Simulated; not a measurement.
**CrTe: which magnetic order is lowest**

Aim: find out whether CrTe carries moments, and which collinear order costs least.

Main program and level: unnamed code; PBEsol with U = 3.5 eV on Cr d; plane-wave spin-polarised DFT, collinear, PAW, self-consistent single point; PAW set soft_1.

**Measured values to reproduce.**

For CrTe, NiAs-type hexagonal (bulk CrTe grown from CrCl3 and Te, 2 K), “Strong intrinsic room-temperature ferromagnetism in freestanding non-van der Waals ultrathin 2D crystals” (2021, pmc:8478980) gives, by vibrating sample magnetometry: moment (saturation moment per Cr, bulk) about 2.3 μB [saturation magnetization of bulk powder-grown sample converted to moment per Cr].

## 1. The starting structure

Symmetry: P6_3/mmc, No. 194, hexagonal system. Conventional cell: a = 3.981 Å, b = 3.981 Å, c = 6.211 Å, α = 90.00°, β = 90.00°, γ = 120.00°. Nearest to Cr lie 6 Te at 2.77 Å and 2 Cr at 3.11 Å. Nearest to Te lie 6 Cr at 2.77 Å. Farther neighbours and most contacts between anions are not listed.

## 2. Start 1: ferro ++

The first start has every moment pointing the same way.

input.yaml

```yaml
crystal:
  lattice:
    - [3.981, 0.0, 0.0]
    - [-1.9905, 3.4476471325, 0.0]
    - [0.0, 0.0, 6.211]
  atoms:
    - { symbol: Cr, position: [0.0, 0.0, 0.0], spin: 3.0 }
    - { symbol: Cr, position: [0.0, 0.0, 0.5], spin: 3.0 }
    - { symbol: Te, position: [0.3333333333, 0.6666666667, 0.25] }
    - { symbol: Te, position: [0.6666666667, 0.3333333333, 0.75] }
magnetization:
  spin_polarized: true
kpoints:
  mp_grid: { grid: [8, 8, 6] }
hamiltonian:
  xc: pbesol
  hubbard:
    sites: [{ species: Cr, l: d, u_eff: 3.5 }]
    projectors: ortho-atomic
  pseudopotentials: { kind: paw, paw: { folder: soft_1 }, xc_functional: pbe }
scf:
  occupations: { method: fermi_dirac, width: 0.05 }
checkpoint:
  write: ground.run
  compress: false
  write_wavefunctions: false
  write_every: 100000
```

Run with:

```bash
> dft run input.yaml --threads 4 --pin off --max-ram 8192MiB --backend cpu --events-out ev --progress --plain --runs-dir out
```

Numbers of over 12 decimals in the logs are rounded to 6 here.

What it wrote:

```text
Engine: dft, x86_64-unknown-linux-gnu
Pseudopotentials: kind: paw
Pseudopotential: Cr, paw, valence charge 14, recommended cutoff 420 eV (normal), soft_1/Cr.paw
Pseudopotential: Te, paw, valence charge 16, recommended cutoff 420 eV (normal), soft_1/Te.paw
Functional definition: PBEsol
  exchange = pbesol_x
  correlation = pbesol_c
Crystal: 4 atoms, lattice volume = 85.246 Å³
Basis set: ecut = 420 eV, 1701 PW (Γ)
Bands: 40, of which v1, the nominal top of the filled ones, is band 30 counted from 1 (29 counted from 0)
Symmetry: 24 space group operations
Space group: P63/mmc (ITA 194), of the structure as read, at distance tolerance 4.4e-5 Å
Magnetic group: BNS 194.263 (UNI 1493), of the structure as read, at distance tolerance 4.4e-5 Å
k-points: 40 of 384
Non-local potential: Cr, projectors of the file, l = 0: 3, l = 1: 2, l = 2: 3, l = 3: 1
Non-local potential: Te, projectors of the file, l = 0: 2, l = 1: 2, l = 2: 2, l = 3: 1
PAW form: soft (Blöchl's): semilocal exchange-correlation on the pseudo side does not see the compensation charge
PAW frozen core: Cr, regenerated for the run's functional, and the local potential with it (the file was generated under x = pbe(κ = 0.804, μ = 0.219515), c = pbe(β = 0.066725))
PAW frozen core: Te, regenerated for the run's functional, and the local potential with it (the file was generated under x = pbe(κ = 0.804, μ = 0.219515), c = pbe(β = 0.066725))
PAW one-centre angular grid: Cr, 590 points (default); XC on 64 Gauss nodes
PAW one-centre angular grid: Te, 590 points (default); XC on 64 Gauss nodes
Initial density: superposition of atomic densities (chi_scale 0.1, normalization cell)
Starting moments: Σ|m| = 6 μB on 2 of 4 sites
Initial wavefunctions: pseudopotential atomic-orbital guess
Functional: x = pbesol(κ = 0.804, μ = 0.123457), c = pbesol(β = 0.046)
SCF iter   1: F=—  HF=-20497.559229 eV  |F-HF|=—  |Δ(HF+E_count)|=         —  Δρ=4.77e-2 (↑3.35e-2 ↓4.77e-2)  dr2=4.52e0  dr2_m=4.58e-1  M=7.830 μB ∫|m|=8.028 μB  β_m=1.00  ethr=3.10e-3  ⟨swp⟩=7.6  Hψ=13750  notcnv=0
preconditioner: auto → Kerker (q_TF=auto, 2.573 Å⁻¹)  [metal: Δε(μ)=0.057 eV  Ē_g=8.289 eV  σ=0.050 eV  W_gap=0.28  n_scr=22 (ndim 8)  ℏωp=19.7 eV  f_vac=0.000  D(μ)=1.46/eV (n_scr^D=2)]
spin=Collinear: Kerker preconditioning applied to the charge; magnetization (m = ρ↑ − ρ↓) channel mixes plain (no charge-response kernel on spin).
SCF iter   2: F=—  HF=-20497.932994 eV  |F-HF|=—  |Δ(HF+E_count)|=   3.74e-1  Δρ=2.47e-2 (↑8.93e-3 ↓2.47e-2)  dr2=8.11e-1  dr2_m=1.31e-1  M=8.000 μB ∫|m|=8.610 μB  β_m=1.00  ethr=3.10e-3  ⟨swp⟩=2.3  Hψ=5829  notcnv=0  defer=138
SCF iter   3: F=—  HF=-20497.992583 eV  |F-HF|=—  |Δ(HF+E_count)|=   5.96e-2  Δρ=1.07e-2 (↑1.07e-2 ↓8.73e-3)  dr2=9.47e-2  dr2_m=4.08e-2  M=8.000 μB ∫|m|=8.852 μB  β_m=1.00  ethr=1.35e-3  ⟨swp⟩=2.0  Hψ=4266  notcnv=0  defer=141
SCF iter   4: F=—  HF=-20498.124260 eV  |F-HF|=—  |Δ(HF+E_count)|=   1.32e-1  Δρ=1.80e-3 (↑1.54e-3 ↓1.80e-3)  dr2=5.60e-3  dr2_m=6.32e-4  M=8.000 μB ∫|m|=8.924 μB  β_m=1.00  ethr=1.58e-4  ⟨swp⟩=2.2  Hψ=6257  notcnv=0  defer=143
SCF iter   5: F=—  HF=-20498.261169 eV  |F-HF|=—  |Δ(HF+E_count)|=   1.37e-1  Δρ=2.84e-3 (↑2.84e-3 ↓9.57e-4)  dr2=9.07e-3  dr2_m=2.03e-3  M=8.000 μB ∫|m|=8.981 μB  β_m=1.00  ethr=9.34e-6  ⟨swp⟩=2.0  Hψ=6038  notcnv=0  defer=143
SCF iter   6: F=—  HF=-20498.322137 eV  |F-HF|=—  |Δ(HF+E_count)|=   6.10e-2  Δρ=1.93e-3 (↑1.93e-3 ↓1.06e-3)  dr2=6.14e-3  dr2_m=1.96e-4  M=8.000 μB ∫|m|=8.983 μB  β_m=1.00  ethr=9.34e-6  ⟨swp⟩=2.8  Hψ=5831  notcnv=0  defer=143
SCF iter   7: F=—  HF=-20498.364093 eV  |F-HF|=—  |Δ(HF+E_count)|=   4.20e-2  Δρ=1.13e-3 (↑5.03e-4 ↓1.13e-3)  dr2=5.48e-4  dr2_m=4.03e-4  M=8.000 μB ∫|m|=9.008 μB  β_m=1.00  ethr=9.34e-6  ⟨swp⟩=2.0  Hψ=3960  notcnv=0  defer=143
SCF iter   8: F=—  HF=-20498.382996 eV  |F-HF|=—  |Δ(HF+E_count)|=   1.89e-2  Δρ=3.79e-4 (↑2.29e-4 ↓3.79e-4)  dr2=7.15e-5  dr2_m=5.58e-5  M=8.000 μB ∫|m|=9.021 μB  β_m=1.00  ethr=9.13e-7  ⟨swp⟩=2.0  Hψ=5545  notcnv=0  defer=143
SCF iter   9: F=—  HF=-20498.393262 eV  |F-HF|=—  |Δ(HF+E_count)|=   1.03e-2  Δρ=1.99e-4 (↑1.44e-4 ↓1.99e-4)  dr2=2.31e-5  dr2_m=1.90e-5  M=8.000 μB ∫|m|=9.030 μB  β_m=0.30  ethr=1.19e-7  ⟨swp⟩=2.1  Hψ=5382  notcnv=0  defer=143
Mixer restart at iter 9: flushing history
spin-set hold released at iteration 9 (site moments contracting): the magnetisation degrees of freedom join the quasi-Newton model from the next iteration; the mixer history was flushed
SCF iter  10: F=—  HF=-20498.398863 eV  |F-HF|=—  |Δ(HF+E_count)|=   5.60e-3  Δρ=3.58e-4 (↑3.58e-4 ↓2.06e-4)  dr2=3.36e-5  dr2_m=5.88e-5  M=8.000 μB ∫|m|=9.036 μB  β_m=0.65  ethr=3.85e-8  ⟨swp⟩=2.0  Hψ=5466  notcnv=0  defer=143
SCF iter  11: F=—  HF=-20498.404617 eV  |F-HF|=—  |Δ(HF+E_count)|=   5.75e-3  Δρ=1.60e-4 (↑1.60e-4 ↓1.54e-4)  dr2=3.51e-5  dr2_m=2.07e-6  M=8.000 μB ∫|m|=9.052 μB  β_m=0.61  ethr=3.85e-8  ⟨swp⟩=2.5  Hψ=6138  notcnv=0  defer=143
SCF iter  12: F=—  HF=-20498.404610 eV  |F-HF|=—  |Δ(HF+E_count)|=   7.37e-6  Δρ=1.33e-4 (↑1.33e-4 ↓6.26e-5)  dr2=1.19e-5  dr2_m=6.57e-6  M=8.000 μB ∫|m|=9.054 μB  β_m=0.72  ethr=3.85e-8  ⟨swp⟩=2.0  Hψ=5486  notcnv=0  defer=143
SCF iter  13: F=—  HF=-20498.404611 eV  |F-HF|=—  |Δ(HF+E_count)|=   1.13e-6  Δρ=2.77e-5 (↑2.68e-5 ↓2.77e-5)  dr2=7.27e-7  dr2_m=4.30e-7  M=8.000 μB ∫|m|=9.054 μB  β_m=0.86  ethr=1.98e-8  ⟨swp⟩=2.0  Hψ=3743  notcnv=0  defer=143
iter 14 met the thresholds in force, and the SCF goes on: an eigenvalue changes by 0.57 meV, over its tolerance of 0.50 meV (output.eigenvalues, Limitations)
SCF iter  14: F=-20498.404612 eV  HF=-20498.404612 eV  |F-HF|=1.81e-9  |Δ(HF+E_count)|=   4.34e-7  Δρ=7.97e-6 (↑5.51e-6 ↓7.97e-6)  dr2=8.26e-8  dr2_m=2.04e-8  M=8.000 μB ∫|m|=9.055 μB  β_m=0.93  ethr=1.67e-10  ⟨swp⟩=1.2  Hψ=7472  notcnv=0
SCF iter  15: F=-20498.404612 eV  HF=-20498.404612 eV  |F-HF|=3.83e-9  |Δ(HF+E_count)|=   2.07e-8  Δρ=1.98e-6 (↑1.98e-6 ↓1.05e-6)  dr2=9.76e-9  dr2_m=7.07e-10  M=8.000 μB ∫|m|=9.055 μB  ethr=1.38e-10  ⟨swp⟩=1.0  Hψ=8171  notcnv=0
SCF 1 converged in 15 iterations: F = -20498.404612 eV  dr2 = 9.76e-9
  greatest PAW one-centre occupation: 1.000 electrons in one spin orbital (limit 2), on the Cr atom at site 1 (counted from 0), in its partial waves of l = 0
SCF converged after 15 iterations
an eigenvalue changed by more than its tolerance at an iteration that met the thresholds in force, so the SCF went on 1 time: the last check found none over its tolerance
Magnetization: 8.0000 μB (34.0000 up, 26.0000 down)
Absolute magnetization: 9.0642 μB (∫|ρ↑−ρ↓|, with the PAW one-centre terms)
Spin contamination: 0.4511 ħ² per cell (⟨S²⟩ above its minimum at these occupations)
Per-site moments (μB) at R_I (Å): [(3.862178, 1.144182), (3.862178, 1.144182), (-0.210205, 1.144182), (-0.210205, 1.144182)]
Free energy (F): -20498.404612 eV
Harris-Foulkes:  -20498.404612 eV  (|F-HF|=3.83e-9)
Internal energy: -20498.395232 eV  (E = F + TS)
E sigma→0 (E₀):  -20498.399922 eV
Entropy (-TS):   -0.009380 eV (-2.345 meV/atom)
Fermi energy:    13.000877 eV
--- Per-component energies (eV) ---
  E_band       = -860.895895
  E_kinetic    = 956.306451
  E_local      = -5872.742325  (includes V_loc(G=0)·N_el)
  E_nonlocal   = 246.139043
  E_hartree    = 2839.885670
  E_xc         = -471.193971
  E_vxc        = -495.349992  (∫ρ·V_xc dr)
  E_hubbard    = 2.350441  (on-site DFT+U / exact-exchange correction)
  E_vhub       = -12.837113  (the Hubbard potential's part of the band-sum identity)
  E_paw        = -11588.630410  (= ΣΔE_a)
  E_vpaw       = -1362.179221  (= ΣTr[D̂ρ^β])
  E_aug_tail   = 0.001930  (compensation charges beyond the density's cutoff)
  E_ewald      = -6611.581683
  E_core_change = 1.069622  (= ΣΔE_core)
  E_smearing   = -0.009380  (= −TS)
  E_closure    = -0.000000  (closes the sum)
  Σ components = -20498.404612   (vs F -20498.404612, Δ=0.00e0)
Occupation matrices written to <dir>
```

Run time: 2.4 s. Hardware: 4 threads of AMD EPYC 9R45, shared host; peak memory 0.61 GiB; 8.5 s of CPU time.

Site moment by atom:

| atom | site moment (μB) |
| --- | --- |
| Cr1 | 3.86 |
| Cr2 | 3.86 |
| Te3 | -0.21 |
| Te4 | -0.21 |

The run ends ferromagnetic, with moments up to 3.86 μB.

## 3. Start 2: antiferro +−

Opposed moments come next; the k mesh has the same density, so that energies compare.

To compare like with like, the orbital state of the lowest run so far is carried over.

input.yaml

```yaml
crystal:
  lattice:
    - [3.981, 0.0, 0.0]
    - [-1.9905, 3.4476471325, 0.0]
    - [0.0, 0.0, 6.211]
  atoms:
    - { symbol: Cr, position: [0.0, 0.0, 0.0], spin: 3.0 }
    - { symbol: Cr, position: [0.0, 0.0, 0.5], spin: -3.0 }
    - { symbol: Te, position: [0.3333333333, 0.6666666667, 0.25] }
    - { symbol: Te, position: [0.6666666667, 0.3333333333, 0.75] }
magnetization:
  spin_polarized: true
kpoints:
  mp_grid: { grid: [8, 8, 6] }
hamiltonian:
  xc: pbesol
  hubbard:
    occupation_matrices:
      a0_more:
        matrix:
          - [0.976, 0.0, 0.0, 0.0, 0.0]
          - [0.0, 0.889, 0.0, 0.0, -0.0668]
          - [0.0, 0.0, 0.889, -0.0668, 0.0]
          - [0.0, 0.0, -0.0668, 0.9343, 0.0]
          - [0.0, -0.0668, 0.0, 0.0, 0.9343]
      a0_less:
        matrix:
          - [0.0442, 0.0, 0.0, 0.0, 0.0]
          - [0.0, 0.1026, 0.0, 0.0, 0.0491]
          - [0.0, 0.0, 0.1026, 0.0491, 0.0]
          - [0.0, 0.0, 0.0491, 0.0695, 0.0]
          - [0.0, 0.0491, 0.0, 0.0, 0.0695]
      a1_more:
        matrix:
          - [0.976, 0.0, 0.0, 0.0, 0.0]
          - [0.0, 0.889, 0.0, 0.0, 0.0668]
          - [0.0, 0.0, 0.889, 0.0668, 0.0]
          - [0.0, 0.0, 0.0668, 0.9343, 0.0]
          - [0.0, 0.0668, 0.0, 0.0, 0.9343]
      a1_less:
        matrix:
          - [0.0442, 0.0, 0.0, 0.0, 0.0]
          - [0.0, 0.1026, 0.0, 0.0, -0.0491]
          - [0.0, 0.0, 0.1026, -0.0491, 0.0]
          - [0.0, 0.0, -0.0491, 0.0695, 0.0]
          - [0.0, -0.0491, 0.0, 0.0, 0.0695]
    sites:
      - { site: 0, l: d, u_eff: 3.5, starting_ns: [{ spin: up, occupation_matrix: a0_more }, { spin: down, occupation_matrix: a0_less }] }
      - { site: 1, l: d, u_eff: 3.5, starting_ns: [{ spin: up, occupation_matrix: a1_less }, { spin: down, occupation_matrix: a1_more }] }
    projectors: ortho-atomic
  pseudopotentials: { kind: paw, paw: { folder: soft_1 }, xc_functional: pbe }
scf:
  occupations: { method: fermi_dirac, width: 0.05 }
  lower_state_search: "off"
checkpoint:
  write: ground.run
  compress: false
  write_wavefunctions: false
  write_every: 100000
output:
  write_density: true
  write_potential: true
  elf: true
  volumetric_format: npy
```

What it wrote:

```text
[...]
Crystal: 4 atoms, lattice volume = 85.246 Å³
Basis set: ecut = 420 eV, 1701 PW (Γ)
Bands: 40, of which v1, the nominal top of the filled ones, is band 30 counted from 1 (29 counted from 0)
Symmetry: 12 space group operations
[...]
k-points: 50 of 384
[...]
Starting moments: Σ|m| = 6 μB on 2 of 4 sites
Starting magnetic order: altermagnet, g-wave, bulk spin-momentum locking; spin-degenerate planes through Γ normal to [0 0 1], [1 -1 0], [1 2 0], [2 1 0] of the run's lattice
[...]
SCF iter   1: F=—  HF=-20497.702237 eV  |F-HF|=—  |Δ(HF+E_count)|=         —  Δρ=4.17e-2 (↑4.17e-2 ↓4.17e-2)  dr2=4.83e0  dr2_m=4.32e-1  M=-0.000 μB ∫|m|=7.678 μB  β_m=1.00  ethr=3.10e-3  ⟨swp⟩=6.1  Hψ=16750  notcnv=0  defer=8
[...]
SCF iter  14: F=-20497.843898 eV  HF=-20497.843898 eV  |F-HF|=2.88e-9  |Δ(HF+E_count)|=   6.31e-9  Δρ=1.36e-6 (↑1.36e-6 ↓1.16e-6)  dr2=4.27e-9  dr2_m=4.76e-10  M=-0.000 μB ∫|m|=8.592 μB  ethr=1.67e-10  ⟨swp⟩=9.4  Hψ=12534  notcnv=0
SCF 1 converged in 14 iterations: F = -20497.843898 eV  dr2 = 4.27e-9
[...]
SCF converged after 14 iterations
Magnetization: -0.0000 μB (30.0000 up, 30.0000 down)
Absolute magnetization: 8.5978 μB (∫|ρ↑−ρ↓|, with the PAW one-centre terms)
[...]
Per-site moments (μB) at R_I (Å): [(3.809583, 1.144182), (-3.809602, 1.144182), (-1.0937918787664634e-6, 1.144182), (-1.093791878087484e-6, 1.144182)]
Free energy (F): -20497.843898 eV
[...]
Internal energy: -20497.814323 eV  (E = F + TS)
E sigma→0 (E₀):  -20497.829110 eV
Entropy (-TS):   -0.029575 eV (-7.394 meV/atom)
Fermi energy:    12.830354 eV
[...]
--- Specified on-site occupations, and those of the state reported ---
  electrons in the specified blocks: 10.0220 specified, 10.0159 found
  site 0 (l=d) ↑: largest change of an orbital's occupation 0.0250; electrons 4.6226 specified, 4.5785 found; spectral distance 0.0358
  site 1 (l=d) ↓: largest change of an orbital's occupation 0.0249; electrons 4.6226 specified, 4.5785 found; spectral distance 0.0358
[...]
--- Band table (eV; the first three rows and the last of 100) ---
  k-point 0 ↑: bands = [... 26 lower, 12.2126, 12.2126, 12.6825, 12.6825, 12.7766, 15.7439, 16.1376, 16.1376, ... 6 higher]
  k-point 1 ↑: bands = [... 26 lower, 11.8028, 11.8028, 12.2148, 13.1449, 13.1449, 15.5839, 16.0656, 16.0656, ... 6 higher]
  k-point 2 ↑: bands = [... 26 lower, 11.2613, 11.3799, 11.3799, 13.6965, 13.6965, 15.3451, 15.8898, 15.8898, ... 6 higher]
  k-point 49 ↓: bands = [... 26 lower, 10.1054, 10.3972, 10.4540, 12.8556, 13.3001, 15.6897, 16.3877, 16.4386, ... 6 higher]
Occupation matrices written to <dir>
```

Wall time 2.6 s (4 threads); peak memory 0.66 GiB; 9.6 s of CPU time.

Site moment by atom:

| atom | site moment (μB) |
| --- | --- |
| Cr1 | 3.81 |
| Cr2 | -3.81 |
| Te3 | 0.00 |
| Te4 | 0.00 |

The run ends antiferromagnetic, with moments up to 3.81 μB, 140 meV an atom above the first run in free energy.

Spin density in the ac plane at fractional y = 0.000, with atoms of Cr within 0.2 Å of it.

Values in e/Å³, 21 rows by 14 columns, each cell a mean:
```
 3.7  2.4  0.9  0.3  0.1  0.0  0.0  0.0  0.0  0.0  0.1  0.4  1.2  2.8
 1.6  1.1  0.4  0.2  0.1  0.0  0.0  0.0  0.0  0.0  0.1  0.2  0.6  1.2
 0.4  0.3  0.2  0.1  0.0  0.0  0.0  0.0  0.0  0.0  0.0  0.1  0.2  0.3
 0.1  0.1  0.1  0.0  0.0  0.0  0.0  0.0  0.0  0.0  0.0  0.0  0.1  0.1
 0.0  0.0  0.0  0.0  0.0  0.0  0.0  0.0  0.0  0.0  0.0  0.0  0.0  0.0
 0.0  0.0  0.0  0.0  0.0  0.0  0.0  0.0  0.0  0.0  0.0  0.0  0.0  0.0
-0.1 -0.1 -0.1  0.0  0.0  0.0  0.0  0.0  0.0  0.0  0.0  0.0 -0.1 -0.1
-0.5 -0.4 -0.2 -0.1  0.0  0.0  0.0  0.0  0.0  0.0 -0.1 -0.1 -0.2 -0.4
-1.8 -1.2 -0.5 -0.2 -0.1  0.0  0.0  0.0  0.0  0.0 -0.1 -0.2 -0.7 -1.4
-4.2 -2.6 -0.9 -0.3 -0.1  0.0  0.0  0.0  0.0  0.0 -0.1 -0.4 -1.4 -3.1
-4.9 -3.1 -1.1 -0.3 -0.1  0.0  0.0  0.0  0.0  0.0 -0.1 -0.4 -1.6 -3.6
-2.6 -1.7 -0.6 -0.2 -0.1  0.0  0.0  0.0  0.0  0.0 -0.1 -0.3 -0.9 -1.9
-0.8 -0.6 -0.3 -0.1  0.0  0.0  0.0  0.0  0.0  0.0 -0.1 -0.1 -0.3 -0.7
-0.2 -0.2 -0.1 -0.1  0.0  0.0  0.0  0.0  0.0  0.0  0.0 -0.1 -0.1 -0.2
-0.1 -0.1  0.0  0.0  0.0  0.0  0.0  0.0  0.0  0.0  0.0  0.0  0.0 -0.1
 0.0  0.0  0.0  0.0  0.0  0.0  0.0  0.0  0.0  0.0  0.0  0.0  0.0  0.0
 0.1  0.1  0.0  0.0  0.0  0.0  0.0  0.0  0.0  0.0  0.0  0.0  0.0  0.1
 0.3  0.2  0.1  0.1  0.0  0.0  0.0  0.0  0.0  0.0  0.0  0.1  0.1  0.2
 0.9  0.6  0.3  0.1  0.1  0.0  0.0  0.0  0.0  0.0  0.1  0.2  0.4  0.7
 3.1  2.0  0.7  0.2  0.1  0.0  0.0  0.0  0.0  0.0  0.1  0.3  1.1  2.3
 5.1  3.2  1.1  0.3  0.1  0.0  0.0  0.0  0.0  0.0  0.1  0.4  1.6  3.7
```
Columns run along a (4.0 Å), rows up along c (6.2 Å). Atoms in or near the plane, at fractional coordinates: Cr at (0.00, 0.00), Cr at (0.00, 0.50).

Valence density in the ac plane at fractional y = 0.000, with atoms of Cr within 0.2 Å of it. It is the smooth field of the valence electrons, not physical close to the nuclei.

Ten steps, logarithmic in the rise over the least value, from '_' (0 e/Å³) to '@' (20 e/Å³), each cell a mean:
```
@@%%++::____________..--**%%
##**--..______________::==**
--::..________..______....::
..________..........______..
________............________
__________..........________
....______..........______..
==--....______________..::--
##**==..______________::++##
@@%%++::____________..--##%%
@@%%**::____________..--##@@
%%##==::____________..::++##
++==::..______________..--==
::....____........______....
__________..........________
________............________
__________..........________
::::..______......______..::
++==::..______________..--++
%%##++::____________..--**%%
@@%%**::____________..--##@@
```
Columns run along a (4.0 Å), rows up along c (6.2 Å). Atoms in or near the plane, at fractional coordinates: Cr at (0.00, 0.00), Cr at (0.00, 0.50).

ELF in the ac plane at fractional y = 0.000, with atoms of Cr within 0.2 Å of it. It is the smooth field of the valence electrons, not physical close to the nuclei.

Ten even steps from '_' (0.15) to '@' (0.90), each cell a mean:
```
@@##==..____......____..++%%
**==::____::------::____--++
::..____--==++++++==::____..
______::==++++++++++==..____
____..--++++++++++++++--..__
____..--++++++++++++==::..__
______::==++++++++++--..____
::..____::==++++++==..____::
**++::____::::--::..____--++
@@##==..______________::++%%
@@%%==..______________::**%%
##**--____..::::::..__..==**
==--____..--======--..__..--
______..--++++++++++--..____
____..--++++++++++++==::____
__....--++++++++++++++--..__
____..--++++++++++++==::____
..____..--++++++++==::______
==--..__..--======--..__..--
%%**--____..........__..==##
@@%%==..______________::**@@
```
Columns run along a (4.0 Å), rows up along c (6.2 Å). Atoms in or near the plane, at fractional coordinates: Cr at (0.00, 0.00), Cr at (0.00, 0.50).

(Continued in part 2 of 2.)

[Logs and program files are shortened in this print: banners, set-up blocks, solver, clock and traceback lines can be left out without a mark of their own.]

[Logs are printed without paths, hosts, clocks, repeated set-up lines and the standing remarks that a program may print on its own settings, such as how far it seeks lower states.]

[Hosts, paths, dates, database ids (printed as entryN), source tags and the programs' standing remarks are cut or masked in the printed files.]

[Where a cell is said to come from a database of computed structures, the database is the Materials Project.]
